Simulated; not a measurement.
## From HSE06 to G0W0: Bi2S3 (Bismuthinite)

Wanted: the gap of Bi2S3 (Bismuthinite) with a many-body correction, and the time that it takes.

Program: the unnamed code. Level of theory: HSE06, then G0W0 on it, plane waves, PAW. Results are calculated unless marked as measured.

**What was measured.**

- Gap 1.3 eV: band gap, approximate experimental value from earlier reports; bulk crystal (pristine material, literature) (quoted in “Thermoelectric Performance of n-Type Magnetic Element Doped Bi2S3”, 2022, pmc:9096796).

In doubt: masses and optical values from hybrid runs of this build are listed as unsure (step 3), which bears on the screening that GW takes from such a start.

### 1. Starting point

The structure is orthorhombic, space group Pnma (No. 62). The conventional cell has a = 11.316 Å, b = 3.971 Å, c = 11.178 Å, α = 90.00°, β = 90.00°, γ = 90.00°. Bi has 6 S at 2.67 to 3.06 Å nearest. Nearest to Bi lie 7 S at 2.59 to 3.32 Å. Nearest to S lie 3 Bi at 2.68 to 2.74 Å. Nearest to S lie 5 Bi at 2.59 to 3.06 Å. Nearest to S lie 5 Bi at 2.67 to 3.32 Å. Farther neighbours and most contacts between anions are not listed.

The cell and positions come from the Crystallography Open Database and are kept as given unless a step says otherwise. Spin-orbit coupling is left out unless a step names it. The default PAW set here is soft_2. Its files were made with PBE.

### 2. The starting point: HSE06

HSE06 mixes in a quarter of exact exchange at short range.

This step: DFT, HSE06, plane waves, PAW.

Input file input.yaml:

```yaml
crystal:
  lattice:
    - [11.316, 0.0, 0.0]
    - [0.0, 3.9709, 0.0]
    - [0.0, 0.0, 11.178]
  atoms:
    - { symbol: Bi, position: [0.48339, 0.25, 0.32581] }
    - { symbol: Bi, position: [0.01661, 0.75, 0.82581] }
    - { symbol: Bi, position: [0.98339, 0.25, 0.17419] }
    - { symbol: Bi, position: [0.51661, 0.75, 0.67419] }
    - { symbol: Bi, position: [0.34069, 0.75, 0.03429] }
    - { symbol: Bi, position: [0.15931, 0.25, 0.53429] }
    - { symbol: Bi, position: [0.84069, 0.75, 0.46571] }
    - { symbol: Bi, position: [0.65931, 0.25, 0.96571] }
    - { symbol: S, position: [0.2854, 0.25, 0.1941] }
    - { symbol: S, position: [0.2146, 0.75, 0.6941] }
    - { symbol: S, position: [0.7854, 0.25, 0.3059] }
    - { symbol: S, position: [0.7146, 0.75, 0.8059] }
    - { symbol: S, position: [0.55, 0.75, 0.1284] }
    - { symbol: S, position: [0.95, 0.25, 0.6284] }
    - { symbol: S, position: [0.05, 0.75, 0.3716] }
    - { symbol: S, position: [0.45, 0.25, 0.8716] }
    - { symbol: S, position: [0.3756, 0.75, 0.4423] }
    - { symbol: S, position: [0.1244, 0.25, 0.9423] }
    - { symbol: S, position: [0.8756, 0.75, 0.0577] }
    - { symbol: S, position: [0.6244, 0.25, 0.5577] }
kpoints:
  mp_grid: { grid: [2, 4, 2] }
  band_path:
    path:
      - [0.0, 0.0, 0.0]
      - [0.5, 0.0, 0.0]
      - [0.5, 0.5, 0.0]
      - [0.0, 0.5, 0.0]
      - [0.0, 0.0, 0.5]
      - [0.5, 0.0, 0.5]
      - [0.5, 0.5, 0.5]
      - [0.0, 0.5, 0.5]
      - [0.35, 0.0, 0.0]
      - [0.0, 0.0, 0.15]
      - [0.0, 0.0, 0.2]
    npoints: 1
hamiltonian:
  xc: hse06
scf:
  occupations: { method: fixed }
  n_extra_bands: 10
output:
  eigenvalues: true
```

On the command line:

```bash
> dft run input.yaml --threads 16 --pin off --max-ram 82944MiB --backend cuda --events-out ev --progress --plain --runs-dir out --devices 1 --max-vram 78GiB
```

Numbers of over 12 decimals in the logs are rounded to 6 here.

Log:

```text
scf.n_extra_bands = 10 over 96 filled bands (N_el = 192.0): the run solves 106 bands
GPUs: using 1 of 1 available (devices: 1).
Engine: dft, aarch64-unknown-linux-gnu
Pseudopotentials: kind: paw
Pseudopotential: Bi, paw, valence charge 15, recommended cutoff 420 eV (normal), Bi.paw
Pseudopotential: S, paw, valence charge 6, recommended cutoff 420 eV (normal), S.paw
Functional definition: HSE06
  parameter a = 0.25
  parameter omega = 0.11/bohr
  exchange = pbe_x - a*pbe_x_sr(omega) + a*exact_x_sr(omega)
  correlation = pbe_c
davidson cushion auto → on  (no smearing: the cushion is to keep the highest requested band from converging to the state above it; pin scf.eigensolver.cushion to override)
[...]
Crystal: 20 atoms, lattice volume = 502.280 Å³
Basis set: ecut = 420 eV, 9841 PW (Γ)
Bands: 106, of which v1, the nominal top of the filled ones, is band 96 counted from 1 (95 counted from 0)
Symmetry: 8 space group operations
Space group: Pnma (ITA 62), of the structure as read, at distance tolerance 7.9e-5 Å
k-points: 12 of 16
Non-local potential: Bi, projectors of the file, l = 0: 2, l = 1: 2, l = 2: 2, l = 3: 2
Non-local potential: S, projectors of the file, l = 0: 2, l = 1: 2, l = 2: 2
PAW form: soft (Blöchl's): semilocal exchange-correlation on the pseudo side does not see the compensation charge
PAW frozen core: Bi, regenerated for the run's functional, and the local potential with it (the file was generated under x = pbe(κ = 0.804, μ = 0.219515), c = pbe(β = 0.066725))
PAW frozen core: S, regenerated for the run's functional, and the local potential with it (the file was generated under x = pbe(κ = 0.804, μ = 0.219515), c = pbe(β = 0.066725))
PAW one-centre angular grid: Bi, 590 points (default); XC on 64 Gauss nodes
PAW one-centre angular grid: S, 110 points (default); XC on 64 Gauss nodes
Initial density: superposition of atomic densities (neutral atoms: chi_scale 0, normalization atom), corrected by the library's trained network
Initial wavefunctions: pseudopotential atomic-orbital guess
[...]
Functional: x = pbe(κ = 0.804, μ = 0.219515), c = pbe(β = 0.066725), warm-up for x = pbe(κ = 0.804, μ = 0.219515) + 0.25 (exact − pbe) at short range (hse, ω = 0.207870 Å⁻¹), c = pbe(β = 0.066725); HSE06 as pw.x's `hse` composes it (authors' and Libxc's form: `xc: wpbeh`)
SCF iter   1: F=—  HF=-110004.157881 eV  |F-HF|=—  |Δ(HF+E_count)|=         —  Δρ=1.46e-3  dr2=1.20e-2  ethr=1.77e-3  ⟨swp⟩=7.6  Hψ=5730  notcnv=0
preconditioner: auto → none  [insulator: Δε(μ)=1.451 eV  Ē_g=15.126 eV  n_scr=114 (ndim 8)  ℏωp=23.0 eV  f_vac=0.012]
SCF iter   2: F=—  HF=-110004.175595 eV  |F-HF|=—  |Δ(HF+E_count)|=   1.77e-2  Δρ=9.49e-4  dr2=1.36e-2  ethr=6.24e-6  ⟨swp⟩=7.3  Hψ=5373  notcnv=0  defer=2
[...]
SCF iter   4: F=-110004.174900 eV  HF=-110004.174680 eV  |F-HF|=2.20e-4  |Δ(HF+E_count)|=   3.92e-4  Δρ=2.47e-4  dr2=2.11e-4  ethr=9.65e-8  ⟨swp⟩=3.8  Hψ=6435  notcnv=0
eigensolver tolerance schedule calibrated: the retry pair's looser diagonalisation under-reported the residual by θ = 0.12 (0.11/decade); ethr = c·dr2/N_el runs at the constant in force after the calibration composes with the one it found (an armed cap, an earlier calibration), c = 8.7e-2
SCF 1 stopped early in 4 iterations: F = -110004.174900 eV  dr2 = 2.11e-4
  greatest PAW one-centre occupation: 0.990 electrons in one spin orbital (limit 2), on the Bi atom at site 7 (counted from 0), in its partial waves of l = 2
[...]
Exchange kernel: α = 0.2500, screened, ω = 0.2079 Å⁻¹, Wigner–Seitz truncation, v(0) = 1042.3605 eV·Å³, q-mesh 2×4×2, nearest image of the exchange supercell L = 15.88 Å, pair-density grid 50×20×50, without the augmentation charges, whose exchange is taken in its separable form by FFT convolution over the k-point mesh (sized by the pseudopotential files, 80×27×75 at the most), smooth part of the exact exchange by density-matrix convolution in up to 12.47 GiB of GPU memory as planned if the GPU has room (build and FFT work areas not counted)
Frozen-core exchange: fock
[...]
hybrid outer 1: dexx = +7.962e-2 eV, tail = 3.81e-4 eV
[...]
SCF 3 converged in 5 iterations: F = -110039.709450 eV  dr2 = 3.74e-8
hybrid outer 2: dexx = +8.778e-6 eV, tail = 1.20e-7 eV, Δε = 2.62e-3 eV (about 7.81e-5 eV left of the loop's levels)
[...]
E_hartree    = 4731.766434
  E_xc         = -1910.130879
  E_vxc        = -1766.345284  (∫ρ·V_xc dr)
  E_exx        = -413.864032  (= α·E_x^exact, valence–valence)
  E_paw        = -92603.630029  (= ΣΔE_a)
  E_vpaw       = -2265.396118  (= ΣTr[D̂ρ^β])
  E_aug_tail   = -0.003394  (compensation charges beyond the density's cutoff)
  E_ewald      = -14031.142649
  E_core_change = 0.091432  (= ΣΔE_core)
  E_smearing   = -0.000000  (= −TS)
  E_closure    = -0.000000  (closes the sum)
  Σ components = -110039.709448   (vs F -110039.709448, Δ=0.00e0)
--- Band table (eV; the first three rows and the last of 12) ---
  k-point 0: bands = ["-17.1923", "-17.1921", "-17.1852", "-17.1848", "-17.1711", "-17.1707", "-17.1705", "-17.1691", "-17.1665", "-17.1664", "-17.1638", "-17.1624", "-17.1508", "-17.1504", "-17.1478", "-17.1468", "-17.1444", "-17.1437", "-17.1423", "-17.1415", "-17.1382", "-17.1332", "-17.1294", "-17.1273", "-17.1224", "-17.1223", "-17.1208", "-17.1198", "-17.1196", "-17.1188", "-17.1129", "-17.1120", "-17.0974", "- [...]
  k-point 1: bands = ["-17.1915", "-17.1915", "-17.1859", "-17.1859", "-17.1712", "-17.1712", "-17.1694", "-17.1694", "-17.1662", "-17.1662", "-17.1632", "-17.1632", "-17.1505", "-17.1505", "-17.1461", "-17.1461", "-17.1443", "-17.1443", "-17.1440", "-17.1440", "-17.1345", "-17.1345", "-17.1281", "-17.1281", "-17.1217", "-17.1217", "-17.1210", "-17.1210", "-17.1189", "-17.1189", "-17.1131", "-17.1131", "-17.0966", "- [...]
  k-point 2: bands = ["-17.1919", "-17.1913", "-17.1846", "-17.1844", "-17.1754", "-17.1730", "-17.1722", "-17.1717", "-17.1645", "-17.1623", "-17.1558", "-17.1542", "-17.1500", "-17.1487", "-17.1422", "-17.1419", "-17.1397", "-17.1392", "-17.1379", "-17.1368", "-17.1305", "-17.1289", "-17.1285", "-17.1281", "-17.1274", "-17.1270", "-17.1251", "-17.1242", "-17.1170", "-17.1155", "-17.1128", "-17.1122", "-17.0946", "- [...]
  k-point 11: bands = ["-17.2024", "-17.2024", "-17.2024", "-17.2024", "-17.1831", "-17.1831", "-17.1831", "-17.1831", "-17.1509", "-17.1509", "-17.1509", "-17.1509", "-17.1376", "-17.1376", "-17.1376", "-17.1376", "-17.1352", "-17.1352", "-17.1352", "-17.1352", "-17.1287", "-17.1287", "-17.1287", "-17.1287", "-17.1168", "-17.1168", "-17.1168", "-17.1168", "-17.1113", "-17.1113", "-17.1113", "-17.1113", "-17.0979", " [...]
```

Wall time 33 s (1 × NVIDIA GB200 (shared by 2 runs) with 16 threads of Arm Neoverse V2, shared host); peak memory 3.4 GiB.

In the SCF lines HF is the Harris–Foulkes energy and dr2 the Hartree energy of the density residual, in eV; the loop may stop once dr2 is under the threshold and the program's other checks hold. Hψ counts applications of the Hamiltonian.

This step gave:

- gap: 2.046 eV
- valence top at: k = (0.350, 0.000, 0.000)
- conduction bottom at: k = (0.000, 0.000, 0.150)
- least direct gap: 2.074 eV
- exact-exchange fraction: 0.25

Over mesh and listed points the gap is 2.046 eV, from k = (0.350, 0.000, 0.000) to k = (0.000, 0.000, 0.150). The least direct gap found is 2.074 eV, at k = (0.000, 0.000, 0.200). On the 2×4×2 mesh alone the same run gives 2.074 eV, so that mesh misses an edge of HSE06: 2.074 − 2.046 = +0.028 eV.

### 3. The quasiparticle correction

G0W0 replaces the xc potential by a self-energy built once from the orbitals of the start. Levels are corrected in the window of bands that the input names, at points of the mesh.

This step: G0W0 on HSE06, plane waves, PAW.

Changes to input.yaml since step 2:

```diff
@@ -28,22 +28,12 @@
   mp_grid: { grid: [2, 4, 2] }
-  band_path:
-    path:
-      - [0.0, 0.0, 0.0]
-      - [0.5, 0.0, 0.0]
-      - [0.5, 0.5, 0.0]
-      - [0.0, 0.5, 0.0]
-      - [0.0, 0.0, 0.5]
-      - [0.5, 0.0, 0.5]
-      - [0.5, 0.5, 0.5]
-      - [0.0, 0.5, 0.5]
-      - [0.35, 0.0, 0.0]
-      - [0.0, 0.0, 0.15]
-      - [0.0, 0.0, 0.2]
-    npoints: 1
 hamiltonian:
   xc: hse06
+  pseudopotentials: { kind: paw, source: dft }
 scf:
   occupations: { method: fixed }
-  n_extra_bands: 10
-output:
-  eigenvalues: true
+gw:
+  n_empty_bands: 1499
+  ecut_chi: 120.0
+  qp_bands: [v4, c4]
+  qp_kpoints: band_edges
+  screening: { model: contour_deformation }
```

Log:

```text
GPUs: using 1 of 1 available (devices: 1).
[...]
Crystal: 20 atoms, lattice volume = 502.280 Å³
Basis set: ecut = 510 eV, 13143 PW (Γ)
Bands: 154, of which v1, the nominal top of the filled ones, is band 128 counted from 1 (127 counted from 0)
Symmetry: 8 space group operations
[...]
k-points: 12 of 16
[...]
SCF iter   1: F=—  HF=-139419.640177 eV  |F-HF|=—  |Δ(HF+E_count)|=         —  Δρ=3.06e-2  dr2=5.64e0  ethr=1.00e-1  ⟨swp⟩=8.1  Hψ=5082  notcnv=0
[...]
SCF iter   2: F=—  HF=-139419.118474 eV  |F-HF|=—  |Δ(HF+E_count)|=   5.22e-1  Δρ=1.46e-2  dr2=9.69e-1  ethr=2.20e-3  ⟨swp⟩=5.4  Hψ=5234  notcnv=0  defer=2
[...]
SCF iter   7: F=-139418.985923 eV  HF=-139418.985914 eV  |F-HF|=9.20e-6  |Δ(HF+E_count)|=   2.47e-5  Δρ=1.91e-4  dr2=1.00e-4  ethr=2.26e-7  ⟨swp⟩=3.2  Hψ=4547  notcnv=0
SCF 1 stopped early in 7 iterations: F = -139418.985923 eV  dr2 = 1.00e-4
[...]
Frozen-core exchange: fock
SCF iter   1: F=—  HF=-139447.719181 eV  |F-HF|=—  |Δ(HF+E_count)|=         —  Δρ=5.47e-3  dr2=1.31e-1  ethr=3.92e-7  ⟨swp⟩=8.0  Hψ=10230  notcnv=0
[...]
SCF iter   2: F=—  HF=-139447.683790 eV  |F-HF|=—  |Δ(HF+E_count)|=   3.54e-2  Δρ=1.80e-3  dr2=1.56e-2  ethr=3.92e-7  ⟨swp⟩=5.1  Hψ=7972  notcnv=0
[...]
hybrid outer 1: dexx = +6.545e-2 eV, tail = 1.32e-4 eV
[...]
SCF 3 converged in 4 iterations: F = -139447.740725 eV  dr2 = 1.68e-8
[...]
4   132     11.1544    -9.4716    -3.4967   -12.9557  0.7944    11.1418    11.1418  root
     5   125      7.3711   -17.6868     1.8672   -15.7893  0.7585     7.3407     7.3408  root
     5   126      7.3711   -17.6868     1.8672   -15.7893  0.7585     7.3407     7.3408  root
     5   127      7.5989   -17.6300     1.6968   -15.9010  0.7627     7.5668     7.5668  root
     5   128      7.5989   -17.6300     1.6968   -15.9010  0.7627     7.5668     7.5668  root
     5   129     10.6930    -9.5459    -3.3969   -12.9393  0.7972    10.6895    10.6895  root
     5   130     10.6930    -9.5459    -3.3969   -12.9393  0.7972    10.6895    10.6895  root
     5   131     11.0158    -9.3408    -3.4255   -12.7616  0.7955    11.0110    11.0110  root
     5   132     11.0158    -9.3408    -3.4255   -12.7616  0.7955    11.0110    11.0110  root
     6   125      7.7591   -17.4562     1.3212   -16.0986  0.7692     7.7228     7.7228  root
     6   126      7.7591   -17.4562     1.3212   -16.0986  0.7692     7.7228     7.7228  root
     6   127      8.0038   -17.4643     1.5229   -15.9006  0.7652     7.9630     7.9630  root
     6   128      8.0038   -17.4643     1.5229   -15.9006  0.7652     7.9630     7.9630  root
     6   129     10.5063    -9.8818    -3.4541   -13.3424  0.8005    10.5127    10.5127  root
     6   130     10.5063    -9.8818    -3.4541   -13.3424  0.8005    10.5127    10.5127  root
     6   131     10.6634    -9.2054    -3.4383   -12.6316  0.8004    10.6513    10.6513  root
     6   132     10.6634    -9.2054    -3.4383   -12.6316  0.8004    10.6513    10.6513  root
     7   125      7.7596   -17.4945     1.5268   -15.9251  0.7657     7.7170     7.7170  root
     7   126      7.7596   -17.4945     1.5268   -15.9251  0.7657     7.7170     7.7170  root
     7   127      7.7998   -17.6796     1.8218   -15.8314  0.7590     7.7734     7.7734  root
     7   128      7.7998   -17.6796     1.8218   -15.8314  0.7590     7.7734     7.7734  root
     7   129     10.3504    -9.4716    -3.3960   -12.8596  0.8015    10.3424    10.3424  root
     7   130     10.3504    -9.4716    -3.3960   -12.8596  0.8015    10.3424    10.3424  root
     7   131     11.0665    -9.3849    -3.6010   -12.9784  0.7964    11.0590    11.0590  root
     7   132     11.0665    -9.3849    -3.6010   -12.9784  0.7964    11.0590    11.0590  root
     8   125      7.5261   -17.5501     1.7412   -15.7667  0.7612     7.4839     7.4839  root
     8   126      7.5261   -17.5501     1.7412   -15.7667  0.7612     7.4839     7.4839  root
     8   127      7.6580   -17.5482     1.4735   -16.0221  0.7683     7.6054     7.6054  root
     8   128      7.6580   -17.5482     1.4735   -16.0221  0.7683     7.6054     7.6054  root
     8   129     10.3832    -9.1576    -3.3718   -12.5122  0.8020    10.3660    10.3660  root
     8   130     10.3832    -9.1576    -3.3718   -12.5122  0.8020    10.3660    10.3660  root
     8   131     11.5280   -10.0102    -3.5815   -13.6133  0.7905    11.5496    11.5496  root
     8   132     11.5280   -10.0102    -3.5815   -13.6133  0.7905    11.5496    11.5496  root
     9   125      7.6941   -17.5468     1.5518   -15.9550  0.7655     7.6541     7.6541  root
     9   126      7.6941   -17.5468     1.5518   -15.9550  0.7655     7.6541     7.6541  root
     9   127      7.7903   -17.7602     1.5822   -16.1424  0.7649     7.7547     7.7547  root
     9   128      7.7903   -17.7602     1.5822   -16.1424  0.7649     7.7547     7.7547  root
     9   129     11.0272    -9.4841    -3.4543   -12.9294  0.7947    11.0183    11.0183  root
     9   130     11.0272    -9.4841    -3.4543   -12.9294  0.7947    11.0183    11.0183  root
     9   131     11.1118    -9.6017    -3.5266   -13.1361  0.7966    11.1196    11.1196  root
[...]
10   129     11.1848    -9.4991    -3.5188   -13.0037  0.7937    11.1706    11.1706  root
    10   130     11.1848    -9.4991    -3.5188   -13.0037  0.7937    11.1706    11.1706  root
    10   131     11.1848    -9.4991    -3.5188   -13.0037  0.7937    11.1706    11.1706  root
    10   132     11.1848    -9.4991    -3.5188   -13.0037  0.7937    11.1706    11.1706  root
    11   125      7.3250   -17.5059     1.7656   -15.7052  0.7609     7.2898     7.2898  root
    11   126      7.3250   -17.5059     1.7656   -15.7052  0.7609     7.2898     7.2898  root
    11   127      7.3250   -17.5059     1.7656   -15.7052  0.7609     7.2898     7.2898  root
    11   128      7.3250   -17.5059     1.7656   -15.7052  0.7609     7.2898     7.2898  root
    11   129     10.9623    -9.3010    -3.4566   -12.7380  0.7966    10.9428    10.9428  root
    11   130     10.9623    -9.3010    -3.4566   -12.7380  0.7966    10.9428    10.9428  root
    11   131     10.9623    -9.3010    -3.4566   -12.7380  0.7966    10.9428    10.9428  root
    11   132     10.9623    -9.3010    -3.4566   -12.7380  0.7966    10.9428    10.9428  root
```

It took 9.7 min on 1 × NVIDIA GB200 (shared by 2 runs) with 16 threads; peak memory 12 GiB.

Numbers from this step:

| Item | Value |
| --- | --- |
| bands summed | 1627 |
| RPA ε∞ on this mesh (eigenvalues) | 7.662, 9.969, 9.976 |
| plane waves in the screening matrix | 1525 |
| q-points in the mesh | 16 |
| G0W0 gap over the corrected points | 2.063 eV |
| k of the valence top | -0.5, 0, 0 |
| k of the conduction bottom | 0, 0, 0 |
| starting gap on the mesh | 2.079 eV |
| Z at the valence top | 0.7652 |
| Z at the conduction bottom | 0.8039 |
| least direct G0W0 gap over the corrected points | 2.144 eV |

Over all 12 irreducible mesh points the G0W0 gap is 2.063 eV, from k = (-0.500, 0.000, 0.000) to k = Γ. The HSE06 gap of this run on the mesh is 2.079 eV. The two states that bound the G0W0 gap lie that far apart at the start, so the correction of the gap is 2.063 − 2.079 = −0.016 eV. The start of this run differs from the step before in files (soft_2 PAW and hard PAW) and plane-wave cutoff (420 eV and 510 eV).

Labels follow the order of the start: v1 is the top filled band, c1 the lowest empty one; levels that stay degenerate share a row, the window can cut a multiplet, doubted levels are not marked in this list, bands outside the window were not corrected, and the list may be a part of the corrected levels. Levels before and after the correction, in eV, zero at the valence-band top of each column:

```csv
,conduction bottom,valence top
HSE06,2.08,0.00
G0W0,2.06,0.00
```

```csv
,level,occupation,energy (eV)
HSE06,Γ v3,2,-0.192
HSE06,Γ v2,2,-0.148
HSE06,Γ v1,2,-0.071
HSE06,Γ c1,0,2.079
HSE06,Γ c2,0,2.486
HSE06,Γ c3,0,2.593
HSE06,(-0.5 0 0) v3,2,-0.245
HSE06,(-0.5 0 0) v2-v1,2,0.000
HSE06,(-0.5 0 0) c1-c2,0,2.503
HSE06,(-0.5 0 0) c3,0,2.660
G0W0,Γ v3,2,-0.187
G0W0,Γ v2,2,-0.140
G0W0,Γ v1,2,-0.080
G0W0,Γ c1,0,2.063
G0W0,Γ c2,0,2.528
G0W0,Γ c3,0,2.634
G0W0,(-0.5 0 0) v3,2,-0.240
G0W0,(-0.5 0 0) v2-v1,2,0.000
G0W0,(-0.5 0 0) c1-c2,0,2.550
G0W0,(-0.5 0 0) c3,0,2.688
```

The parts of the quasiparticle energy for the two states that bound the G0W0 gap, in eV on the run's own scale (QP = start + Σx + Σc − Vxc, with Σc at the quasiparticle energy):

```csv
edge,k,band,start,Σx,Σc,Vxc,Z,QP
valence top,"(-0.500, 0.000, 0.000)",127,8.004,−17.464,1.523,−15.901,0.765,7.963
conduction bottom,Γ,129,10.082,−9.216,−3.226,−12.385,0.804,10.026
```

For a hybrid start, Vxc holds its share of exact exchange.

(Continued in part 2 of 2.)

[Paths, hosts, dates, memory and timing lines, banners, echoed tables and standing remarks are left out of the program output.]

[Logs are printed without paths, hosts, clocks, repeated set-up lines and the standing remarks that a program may print on its own settings, such as how far it seeks lower states.]

[Runs of the session that timed out or met a known fault of the program may be left out.]

[Cells called generated may have been cut or substituted from an entry of the Crystallography Open Database or the Materials Project.]

[Hosts, paths, dates, database ids (printed as entryN), source tags and the programs' standing remarks are cut or masked in the printed files.]

[Where an RPA ε∞ is given, it is that of the G0W0 mesh and is not shown converged in it. Names of k-points follow the symmetry that the program found, which can be lower than the space group named. Band edges on a path are those of the sampled points; other points can move an edge, and change direct to indirect where valleys lie close.]

[Hybrid gaps are those of their k-mesh and are not shown converged in it.]
